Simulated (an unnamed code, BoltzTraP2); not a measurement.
**AgI: band edges, effective masses and transport**

Wanted: the gap, valleys, effective masses and constant-relaxation-time transport of AgI.

Program: the unnamed code. Level of theory: DFT LDA, scalar-relativistic, plane waves, PAW. Results are calculated unless marked as measured.

This is a report of a sequence of runs, with most program output left out.

## 1. The structure

The structure is tetragonal, space group P4/nmm (No. 129). Conventional cell: a = 4.580 Å, b = 4.580 Å, c = 6.000 Å, α = 90.00°, β = 90.00°, γ = 90.00°. Nearest to Ag lie 4 I at 2.91 Å and 4 Ag at 3.24 Å. Nearest to I lie 4 Ag at 2.91 Å. Farther neighbours and most contacts between anions are not listed.

## 2. A first look on a coarse mesh

A cheap first run: it tells metal from semiconductor and sets the mesh and the occupations of what follows.

input.yaml reads:

```yaml
crystal:
  lattice:
    - [4.58, 0.0, 0.0]
    - [0.0, 4.58, 0.0]
    - [0.0, 0.0, 6.0]
  atoms:
    - { symbol: Ag, position: [0.0, 0.0, 0.0] }
    - { symbol: Ag, position: [0.5, 0.5, 0.0] }
    - { symbol: I, position: [0.5, 0.0, 0.3] }
    - { symbol: I, position: [0.0, 0.5, 0.7] }
kpoints:
  mp_grid: { grid: [4, 4, 4] }
hamiltonian:
  xc: lda
scf:
  occupations: { method: gaussian, width: 0.05 }
output:
  forces: true
  stress: true
  eigenvalues: true
```

Command:

```
dft run input.yaml --threads 2 --pin off --max-ram 5120MiB --backend cpu --events-out ev --progress --plain --runs-dir out
```

Elapsed: 2.8 s, on 2 threads of Arm Neoverse V2, shared host; peak memory 0.39 GiB; 4.9 s of CPU time.

A gap read on the k-mesh alone can miss the band edges.

This step gave:

```yaml
free_energy: -29628.4286 eV
pressure: -3.994 GPa
energy_per_atom: -7407.1072 eV
volume_per_atom: 31.46 Å³
vbm_k: 0, 0, 0
cbm_k: 0, 0, 0
gap_on_the_ground_state_mesh: 1.064 eV
direct_gap_on_the_ground_state_mesh: 1.064 eV
```

Force by atom:

| atom | x (eV/Å) | y (eV/Å) | z (eV/Å) | size |
| --- | --- | --- | --- | --- |
| Ag1 | 0.000 | 0.000 | 0.000 | 0.000 |
| Ag2 | 0.000 | 0.000 | 0.000 | 0.000 |
| I3 | 0.000 | 0.000 | -0.676 | 0.676 |
| I4 | 0.000 | 0.000 | 0.676 | 0.676 |

The cell starts stretched (-4.0 GPa), and the mesh shows a gap of 1.06 eV.

## 3. Run at the given cell

The cell keeps its given size, so that the results do not carry the functional's error in volume. The ions relax in it.

input.yaml, the sections that differ from step 2:

```yaml
kpoints:
  mp_grid: { grid: [6, 6, 6] }
scf:
  occupations: { method: gaussian, width: 0.02 }
output:
  forces: true
  stress: true
  eigenvalues: true
  populations: true
  write_density: true
  write_potential: true
  elf: true
  volumetric_format: npy
relax:
  adjacent_minimum: "off"
  f_tol: 0.001
  max_steps: 60
# crystal, hamiltonian: as in step 2
```

The job ended after 28 s (2 threads; peak memory 0.48 GiB).

Relaxation path:

| step | energy less that of the first step (eV) | largest force component (eV/Å) |
| --- | --- | --- |
| 1 | 0.0000 | 0.6786 |
| 2 | -0.0589 | 0.4217 |
| 3 | -0.0871 | 0.0596 |
| 4 | -0.0877 | 0.0003 |
| 5 | -0.0877 | 0.0003 |

The run keeps the 16 symmetry operations that it works with, so distortions that break them were not tested.

The atoms that moved most (Å):

| atom | dx | dy | dz | length |
| --- | --- | --- | --- | --- |
| I4 | 0.000 | 0.000 | 0.126 | 0.126 |
| I3 | 0.000 | 0.000 | -0.126 | 0.126 |

The relaxed structure:

```xyz
4
Lattice="4.5800 0.0000 0.0000 0.0000 4.5800 0.0000 0.0000 0.0000 6.0000" Properties=species:S:1:pos:R:3 pbc="T T T"
Ag    0.0000    0.0000    0.0000
Ag    2.2900    2.2900    0.0000
I     2.2900    0.0000    1.6742
I     0.0000    2.2900    4.3258
```

This step gave:

```yaml
free_energy: -29628.5273 eV
pressure: -1.813 GPa
energy_per_atom: -7407.1318 eV
gap_on_the_ground_state_mesh: 1.265 eV
direct_gap_on_the_ground_state_mesh: 1.265 eV
```

ELF in the ac plane at fractional y = 0.000, with atoms of Ag and I within 0.2 Å of it. It is the smooth field of the valence electrons, not physical close to the nuclei.

Values, 18 rows by 14 columns, each cell a mean:
```
0.74 0.62 0.45 0.25 0.15 0.12 0.13 0.13 0.12 0.13 0.17 0.33 0.52 0.68
0.55 0.48 0.35 0.22 0.14 0.08 0.06 0.05 0.06 0.10 0.17 0.26 0.40 0.51
0.33 0.29 0.23 0.17 0.11 0.05 0.03 0.02 0.03 0.08 0.14 0.19 0.25 0.31
0.16 0.16 0.14 0.11 0.06 0.03 0.01 0.01 0.02 0.04 0.08 0.12 0.15 0.16
0.10 0.10 0.08 0.06 0.03 0.01 0.01 0.01 0.01 0.02 0.04 0.07 0.09 0.10
0.06 0.05 0.04 0.02 0.01 0.01 0.01 0.01 0.01 0.01 0.02 0.03 0.04 0.05
0.03 0.02 0.02 0.02 0.03 0.07 0.13 0.15 0.10 0.05 0.02 0.02 0.02 0.02
0.01 0.01 0.02 0.05 0.16 0.35 0.50 0.53 0.45 0.27 0.11 0.03 0.02 0.01
0.01 0.02 0.05 0.22 0.49 0.69 0.76 0.77 0.74 0.63 0.39 0.13 0.03 0.01
0.01 0.04 0.20 0.55 0.73 0.76 0.73 0.73 0.74 0.76 0.69 0.40 0.12 0.02
0.02 0.10 0.38 0.69 0.73 0.68 0.62 0.59 0.65 0.70 0.74 0.59 0.25 0.05
0.05 0.15 0.47 0.71 0.68 0.58 0.35 0.28 0.44 0.63 0.70 0.66 0.33 0.09
0.09 0.16 0.43 0.69 0.64 0.45 0.26 0.43 0.25 0.55 0.66 0.63 0.31 0.12
0.14 0.15 0.30 0.61 0.63 0.49 0.25 0.25 0.32 0.56 0.65 0.50 0.22 0.14
0.23 0.19 0.18 0.44 0.62 0.57 0.45 0.41 0.51 0.60 0.59 0.30 0.17 0.21
0.47 0.39 0.23 0.22 0.47 0.60 0.58 0.57 0.59 0.58 0.37 0.18 0.30 0.43
0.67 0.58 0.38 0.19 0.26 0.48 0.57 0.57 0.55 0.40 0.20 0.24 0.47 0.62
0.83 0.68 0.48 0.23 0.16 0.25 0.35 0.37 0.32 0.20 0.16 0.32 0.56 0.75
```
Columns run along a (4.6 Å), rows up along c (6.0 Å). Atoms in or near the plane, at fractional coordinates: Ag at (0.00, 0.00), I at (0.50, 0.28).

Electrostatic potential energy in the ac plane at fractional y = 0.000, with atoms of Ag and I within 0.2 Å of it. With pseudopotentials it is smooth inside the atoms' cores, unlike the true potential.

Ten even steps from '0' (-27 eV) to '9' (13 eV), each cell a mean:
```
00279999998510
12589999999741
56899999999875
89999999999998
99999999999999
99999999999999
99999999999999
99999999999999
99999998999999
99998765689999
99997444458999
99985478636999
99974599845899
99974499735899
78886345447887
23688644578752
00378887888620
00278999998510
```
Columns run along a (4.6 Å; values clipped at the 3rd and 97th percentile), rows up along c (6.0 Å). Atoms in or near the plane, at fractional coordinates: Ag at (0.00, 0.00), I at (0.50, 0.28).

Valence density in the ac plane at fractional y = 0.000, with atoms of Ag and I within 0.2 Å of it. It is the smooth field of the valence electrons, not physical close to the nuclei.

Values in e/Å³, 18 rows by 14 columns, each cell a mean:
```
15  9  3  0  0  0  0  0  0  0  0  1  5 12
 6  4  1  0  0  0  0  0  0  0  0  0  2  5
 1  1  0  0  0  0  0  0  0  0  0  0  0  1
 0  0  0  0  0  0  0  0  0  0  0  0  0  0
 0  0  0  0  0  0  0  0  0  0  0  0  0  0
 0  0  0  0  0  0  0  0  0  0  0  0  0  0
 0  0  0  0  0  0  0  0  0  0  0  0  0  0
 0  0  0  0  0  0  0  0  0  0  0  0  0  0
 0  0  0  0  0  0  0  0  0  0  0  0  0  0
 0  0  0  0  0  0  1  1  0  0  0  0  0  0
 0  0  0  0  0  1  2  2  1  1  0  0  0  0
 0  0  0  0  1  2  8 10  5  1  0  0  0  0
 0  0  0  0  1  4 14 17 10  2  1  0  0  0
 0  0  0  0  1  3 11 14  7  2  1  0  0  0
 0  0  0  0  1  1  3  4  2  1  0  0  0  0
 3  2  1  0  0  1  1  1  1  0  0  0  1  3
11  7  2  0  0  0  0  0  0  0  0  1  4  9
19 12  3  1  0  0  0  0  0  0  0  1  6 15
```
Columns run along a (4.6 Å), rows up along c (6.0 Å). Atoms in or near the plane, at fractional coordinates: Ag at (0.00, 0.00), I at (0.50, 0.28).

## 4. Bands over the whole zone

A mesh of 12×12×10 points at fixed density shows where the extrema lie and feeds the interpolation.

input.yaml reads:

```yaml
crystal:
  lattice:
    - [4.58, 0.0, 0.0]
    - [0.0, 4.58, 0.0]
    - [0.0, 0.0, 6.0]
  atoms:
    - { symbol: Ag, position: [0.0, 0.0, 0.0] }
    - { symbol: Ag, position: [0.5, 0.5, 0.0] }
    - { symbol: I, position: [0.5, 0.0, 0.2790326551] }
    - { symbol: I, position: [0.0, 0.5, 0.7209673449] }
kpoints:
  mp_grid: { grid: [6, 6, 6] }
  band_path:
    path:
      - [[0.0, 0.0, 0.0], [0.0, 0.5, 0.0], [0.5, 0.5, 0.0], [0.0, 0.0, 0.0], [0.0, 0.0, 0.5], [0.0, 0.5, 0.5], [0.5, 0.5, 0.5], [0.0, 0.0, 0.5]]
      - [[0.0, 0.5, 0.0], [0.0, 0.5, 0.5]]
      - [[0.5, 0.5, 0.0], [0.5, 0.5, 0.5]]
    npoints: 8
hamiltonian:
  xc: lda
scf:
  occupations: { method: gaussian, width: 0.01 }
  n_extra_bands: 10
output:
  eigenvalues: true
  boltztrap: { nscf_kmesh: [12, 12, 10] }
checkpoint:
  read: start.run
  write: ck
  compress: false
  write_wavefunctions: false
  write_every: 100000
```

Elapsed: 23 s, on 2 threads; peak memory 0.65 GiB.

Electronic bands along the path, in eV, zero at the Fermi level of the run; v1 is the highest filled band, c1 the lowest empty one:

| point | v4 | v3 | v2 | v1 | c1 | c2 | c3 | c4 |
| --- | --- | --- | --- | --- | --- | --- | --- | --- |
| Γ | -2.56 | -1.11 | -0.63 | -0.63 | 0.63 | 2.41 | 3.03 | 4.70 |
| halfway | -2.06 | -1.57 | -1.41 | -0.83 | 1.85 | 2.85 | 3.51 | 5.25 |
| X | -1.94 | -1.94 | -1.37 | -1.37 | 3.00 | 3.00 | 4.37 | 4.37 |
| halfway | -2.07 | -2.07 | -2.02 | -2.02 | 3.01 | 3.01 | 3.79 | 3.79 |
| M | -2.67 | -2.67 | -2.35 | -2.35 | 2.73 | 2.73 | 2.82 | 2.82 |
| halfway | -2.59 | -1.79 | -1.62 | -1.39 | 2.44 | 2.99 | 4.03 | 5.10 |
| Γ | -2.56 | -1.11 | -0.63 | -0.63 | 0.63 | 2.41 | 3.03 | 4.70 |
| halfway | -2.40 | -1.42 | -0.87 | -0.87 | 1.48 | 2.56 | 3.19 | 4.60 |
| Z | -2.18 | -1.59 | -1.17 | -1.17 | 2.61 | 2.80 | 3.10 | 3.95 |
| halfway | -1.73 | -1.33 | -1.26 | -1.17 | 2.31 | 2.37 | 4.66 | 4.95 |
| R | -1.28 | -1.28 | -1.19 | -1.19 | 1.84 | 1.84 | 5.33 | 5.33 |
| halfway | -2.30 | -2.30 | -1.62 | -1.62 | 3.07 | 3.07 | 4.54 | 4.54 |
| A | -3.07 | -3.07 | -2.46 | -2.46 | 4.13 | 4.13 | 4.50 | 4.50 |
| halfway | -2.35 | -2.09 | -1.50 | -1.05 | 2.69 | 3.61 | 3.72 | 5.33 |
| Z | -2.18 | -1.59 | -1.17 | -1.17 | 2.61 | 2.80 | 3.10 | 3.95 |
| jump to X | -1.94 | -1.94 | -1.37 | -1.37 | 3.00 | 3.00 | 4.37 | 4.37 |
| halfway | -1.57 | -1.57 | -1.33 | -1.33 | 2.37 | 2.37 | 4.82 | 4.82 |
| R | -1.28 | -1.28 | -1.19 | -1.19 | 1.84 | 1.84 | 5.33 | 5.33 |
| jump to M | -2.67 | -2.67 | -2.35 | -2.35 | 2.73 | 2.73 | 2.82 | 2.82 |
| halfway | -2.85 | -2.85 | -2.43 | -2.43 | 3.40 | 3.40 | 3.40 | 3.40 |
| A | -3.07 | -3.07 | -2.46 | -2.46 | 4.13 | 4.13 | 4.50 | 4.50 |

On this path the gap is direct, 1.26 eV, with the valence top at Γ and the conduction bottom at Γ.

## 5. Effective masses

Central differences along 13 directions give the curvature at each extremum. Two step lengths are used, which the caption names.

input.yaml, the sections that differ from step 4:

```yaml
kpoints:
  mp_grid: { grid: [6, 6, 6] }
output:
  eigenvalues: true
  eigenstates:
    kpoints:
      - [0.0, 0.0, 0.0]
      - [0.005831437, 0.0, 0.0]
      - [0.0, 0.005831437, 0.0]
      - [0.0, 0.0, 0.007639437]
      - [0.004123449, 0.004123449, 0.0]
      - [0.004123449, -0.004123449, 0.0]
      - [0.004123449, 0.0, 0.005401898]
      - [0.004123449, 0.0, -0.005401898]
      [... 98 more points cut here ...]
# crystal, hamiltonian, scf, checkpoint: as in step 4
```

Run time: 14 s. Hardware: 2 threads; peak memory 0.53 GiB; 28 s of CPU time.

Numbers from this step:

```
gap                             : 1.265 eV
least direct gap at the extrema : 1.265 eV
```

Principal masses from central differences at 0.008 and 0.03 1/Å; none where several bands meet, where no mass tensor could be fitted or where the gap at the point is too small for a parabola. Band extrema:

| band | point | k1 | k2 | k3 | valleys in the zone | degeneracy | E - E_VBM (eV) | direct gap there (eV) | m1 (m_e) | m2 (m_e) | m3 (m_e) | DOS mass of one valley (m_e) | conductivity mass (m_e) | non-parabolicity (1/eV) |
| --- | --- | --- | --- | --- | --- | --- | --- | --- | --- | --- | --- | --- | --- | --- |
| conduction | Γ | 0 | 0 | 0 | 1 | 1 | 1.265 | 1.265 | 0.179 | 0.179 | 0.235 | 0.196 | 0.195 | - |
| valence | Γ | 0 | 0 | 0 | 1 | 2 | 0 | 1.265 | - | - | - | - | - | - |

Cartesian directions of the cell. Directional masses, by row:

| band | point | branch from the edge | offset from the edge (eV) | m along 100 (m_e) | m along 010 (m_e) | m along 001 (m_e) | m along 110 (m_e) | m along 101 (m_e) | m along 011 (m_e) | m along 111 (m_e) |
| --- | --- | --- | --- | --- | --- | --- | --- | --- | --- | --- |
| conduction | Γ | 1 | 0 | 0.179 | 0.179 | 0.235 | 0.179 | 0.204 | 0.204 | 0.195 |
| valence | Γ | 1 | 0 | 2.31 | 2.31 | 0.95 | 0.988 | 1.35 | 1.35 | 0.973 |
| valence | Γ | 2 | 0 | 0.199 | 0.199 | 0.95 | 0.225 | 0.329 | 0.329 | 0.302 |

The band alignment (eV, zero at the valence-band maximum):

|  | energy (eV) |
| --- | --- |
| conduction Γ | 1.26 |
| valence Γ | 0.00 |
| valence Γ | 0.00 |

The refined gap is 1.265 eV, within a few meV of the value on the ground-state mesh. Spin–orbit coupling is left out, and with these heavy atoms it can move the edges and change the masses.

(Continued in part 2 of 2.)

[Launcher and loader lines and one remark on files are left out of these logs.]

[Logs are printed without paths, hosts, clocks, repeated set-up lines and the standing remarks that a program may print on its own settings, such as how far it seeks lower states.]

[Hosts, paths, dates, database ids (printed as entryN), source tags and the programs' standing remarks are cut or masked in the printed files.]
